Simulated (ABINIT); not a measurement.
# TaNbAg2O6 (P4/mmm): one start, several treatments of the self-energy, part 2 of 2

Aim: compare treatments of exchange, screening and correlation for the gap of TaNbAg2O6 (P4/mmm).

ABINIT 10.8.3; LDA and many-body steps on it, plane waves. Known limits of the many-body steps: not at the basis limit; d shell near the gap, gap tends to lie low; no spin-orbit coupling; coarse k mesh.

So far. Step 5 (G0W0, Engel-Farid plasmon pole): Against G0W0 in ABINIT (2×2×1 mesh, 135 bands, screening to 114.3 eV, Godby-Needs plasmon pole), the gap moves by −0.161 eV. Step 6 (G0W0, von der Linden-Horsch plasmon pole): Against G0W0 in ABINIT (2×2×1 mesh, 135 bands, screening to 114.3 eV, Godby-Needs plasmon pole), the gap moves by −0.269 eV.

### 7. One-shot COHSEX

This step: one-shot COHSEX on LDA, plane waves, norm-conserving pseudopotentials.

run.abi reads:

```
acell 3*1.0 Angstrom
rprim 
  4.008597000000 0.000000000000 0.000000000000
  0.000000000000 4.008597000000 0.000000000000
  0.000000000000 0.000000000000 8.022233000000
ntypat 4
znucl 73 41 47 8
natom 10
typat 1 2 3 3 4 4 4 4 4 4
xred 
  0.500000000000 0.500000000000 0.500000000000
  0.500000000000 0.500000000000 0.000000000000
  0.000000000000 0.000000000000 0.750000000000
  0.000000000000 0.000000000000 0.250000000000
  0.500000000000 0.000000000000 0.000000000000
  0.500000000000 0.000000000000 0.500000000000
  0.500000000000 0.500000000000 0.748523000000
  0.500000000000 0.500000000000 0.251477000000
  0.000000000000 0.500000000000 0.000000000000
  0.000000000000 0.500000000000 0.500000000000
pp_dirpath "pseudos"
pseudos "Ta.upf, Nb.upf, Ag.upf, O.upf"
ecut 39
ngkpt 2 2 1
nshiftk 1
shiftk 0 0 0
kptopt 1
chksymbreak 0
istwfk *1
occopt 1
irdwfk 1
optdriver 4
nband 135
gwcalctyp 7
ecutsigx 39
symsigma 1
nkptgw 2
kptgw 
  0.5000000000 0.0000000000 0.0000000000
  0.0000000000 0.0000000000 0.0000000000
bdgw 
  49 52
  49 52
ecuteps 4.2
irdscr 1
indata_prefix "in"
outdata_prefix "out"
tmpdata_prefix "tmp"
```

Run with:

```sh
$ OMP_NUM_THREADS=1 mpirun -n 4 abinit run.abi > log
```

Numbers of over 12 decimals in the logs are rounded to 6 here.

What it wrote:

```text
.Version 10.8.3 of ABINIT. v10.8.2 released Aug 2026.

 Symmetries : space group P4/m m m (#123); Bravais tP (primitive tetrag.)
[... echo of the input left out ...]
== DATASET  1 ==================================================================
-   mpi_nproc: 4, omp_nthreads: 1 (-1 if OMP is not activated)

--- !DatasetInfo
iteration_state: {dtset: 1, }
dimensions: {natom: 10, nkpt: 3, mband: 135, nsppol: 1, nspinor: 1, nspden: 1, mpw: 10142, }
cutoff_energies: {ecut:  39.0, pawecutdg:  -1.0, }
[...]
Band     E0 <VxcDFT>   SigX SigC(E0)      Z dSigC/dE  Sig(E)    E-E0       E
[...]
51   7.185 -16.383 -10.292  -6.386   1.000   0.000 -16.678  -0.296   6.890
       52   7.337 -12.228  -6.863  -5.555   1.000   0.000 -12.417  -0.189   7.148

== END DATASET(S) ==============================================================
================================================================================

 -outvars: echo values of variables after computation  --------
           etotal      0.0000000000E+00
            nband         135
             nkpt           3
          spgroup         123
 [... the other variables as echoed above ...]

 Calculation completed.
```

The job ended after 12 s (4 MPI ranks of Arm Neoverse N1, shared host; peak memory 1 GiB).

This step gave:

```
quasiparticle gap on the points computed              : 2.744 eV
starting gap on the mesh                              : 1.353 eV
k of the valence top                                  : 0.5, 0, 0
k of the conduction bottom                            : 0, 0, 0
least direct quasiparticle gap on the computed points : 3.064 eV
```

Against G0W0 in ABINIT (2×2×1 mesh, 135 bands, screening to 114.3 eV, Godby-Needs plasmon pole), the gap moves by +0.426 eV.

### 8. One-shot Hartree-Fock

This step: one-shot Hartree-Fock on LDA, plane waves, norm-conserving pseudopotentials.

Edit run.abi of step 7 so:

```diff
@@ -32,4 +32,4 @@
 optdriver 4
-nband 135
-gwcalctyp 7
+nband 54
+gwcalctyp 5
 ecutsigx 39
@@ -43,4 +43,4 @@
   49 52
-ecuteps 4.2
-irdscr 1
+ixc_sigma 40
+fftgw 31
 indata_prefix "in"
```

What it wrote:

```text
.Version 10.8.3 of ABINIT. v10.8.2 released Aug 2026.

 Symmetries : space group P4/m m m (#123); Bravais tP (primitive tetrag.)
[... echo of the input left out ...]
== DATASET  1 ==================================================================
-   mpi_nproc: 4, omp_nthreads: 1 (-1 if OMP is not activated)

--- !DatasetInfo
iteration_state: {dtset: 1, }
dimensions: {natom: 10, nkpt: 3, mband: 54, nsppol: 1, nspinor: 1, nspden: 1, mpw: 10142, }
cutoff_energies: {ecut:  39.0, pawecutdg:  -1.0, }
[...]
Band     E0 <VxcDFT>   SigX SigC(E0)      Z dSigC/dE  Sig(E)    E-E0       E
[...]
51   7.185 -16.383 -10.292   0.000   1.000   0.000 -10.292   6.090  13.276
       52   7.337 -12.228  -6.863   0.000   1.000   0.000  -6.863   5.365  12.702

== END DATASET(S) ==============================================================
================================================================================

 -outvars: echo values of variables after computation  --------
           etotal      0.0000000000E+00
            nband          54
             nkpt           3
          spgroup         123
 [... the other variables as echoed above ...]

 Calculation completed.
```

It took 11 s on 4 MPI ranks; peak memory 0.97 GiB.

This step gave:

| Property | Result |
| --- | --- |
| quasiparticle gap on the points computed | 12.08 eV |
| starting gap on the mesh | 1.353 eV |
| k of the valence top | 0.5, 0, 0 |
| k of the conduction bottom | 0, 0, 0 |
| least direct quasiparticle gap on the computed points | 12.91 eV |

Against G0W0 in ABINIT (2×2×1 mesh, 135 bands, screening to 114.3 eV, Godby-Needs plasmon pole), the gap moves by +9.762 eV.

### 9. Side by side

Times are wall times on 4 MPI ranks of Arm Neoverse N1, shared host, good to a factor of about two. A run's time includes the screening step that it read.

| run | mesh | bands | screening cutoff (eV) | DFT gap (eV) | gap on the mesh (eV) | direct (eV) | ε∞ used | time |
| --- | --- | --- | --- | --- | --- | --- | --- | --- |
| G0W0, Godby-Needs plasmon pole | 2×2×1 | 135 | 114.3 | 1.353 | 2.318 | 2.816 | 14.72 | 2 min |
| G0W0, Engel-Farid plasmon pole | 2×2×1 | 135 | 114.3 | 1.353 | 2.157 | 2.643 | 14.72 | 1.9 min |
| G0W0, von der Linden-Horsch plasmon pole | 2×2×1 | 135 | 114.3 | 1.353 | 2.049 | 2.554 | 14.72 | 1.9 min |
| one-shot COHSEX | 2×2×1 | 135 | 114.3 | 1.353 | 2.744 | 3.064 | 14.72 | 1.8 min |
| one-shot Hartree-Fock | 2×2×1 | - | - | 1.353 | 12.080 | 12.907 | - | 11 s |

### 10. Results

- G0W0, Godby-Needs plasmon pole: 2.318 eV
- G0W0, Engel-Farid plasmon pole: 2.157 eV
- G0W0, von der Linden-Horsch plasmon pole: 2.049 eV
- one-shot COHSEX: 2.744 eV
- one-shot Hartree-Fock: 12.080 eV
- known limits: not at the basis limit; d shell near the gap, gap tends to lie low; no spin-orbit coupling; coarse k mesh

What this shows: G0W0, Engel-Farid plasmon pole: −0.161 eV against G0W0, Godby-Needs plasmon pole. G0W0, von der Linden-Horsch plasmon pole: −0.269 eV against G0W0, Godby-Needs plasmon pole. One-shot COHSEX: +0.426 eV against G0W0, Godby-Needs plasmon pole. One-shot Hartree-Fock: +9.762 eV against G0W0, Godby-Needs plasmon pole. Bare exchange alone opens the gap to 12.08 eV; against G0W0, correlation takes back 9.76 eV. Static COHSEX lies above G0W0: it lacks the factor Z and overstates the Coulomb hole of the filled states. Bands and cutoff are finite, so the gap is not at the basis limit. The miss can reach some tenths of an eV and take either sign; the mesh is an error of its own. In the G0W0 runs levels were corrected at 2 k points alone, so a gap called «on the mesh» is the least over those, and an edge elsewhere would be missed. The 2×2×1 mesh is coarse for this cell, which bears on the long-range parts of exchange and screening. A d shell, filled or nearly so, lies near the gap. One-shot GW converges very slowly in bands there, not always from below, and on a semilocal start the gap tends to come out low; starts rich in exact exchange can overshoot instead. The many-body steps are scalar-relativistic: spin-orbit coupling is not in them.

[Paths, hosts, dates, memory and timing lines, banners, echoed tables and standing remarks are left out of the program output.]

[Logs are printed without paths, hosts, clocks, repeated set-up lines and the standing remarks that a program may print on its own settings, such as how far it seeks lower states.]

[Runs of the session that timed out or met a known fault of the program may be left out.]

[Hosts, paths, dates, database ids (printed as entryN), source tags and the programs' standing remarks are cut or masked in the printed files.]

[G0W0 gaps are taken among the corrected bands and points alone; a level outside them can change the order at an edge.]

[Where the unnamed code stands beside ABINIT at settings called matched, ABINIT's density can come from a denser mesh and the files from another edition; pairs whose starting gaps differed by over 0.03 eV were left out, so agreement reads better than it is.]
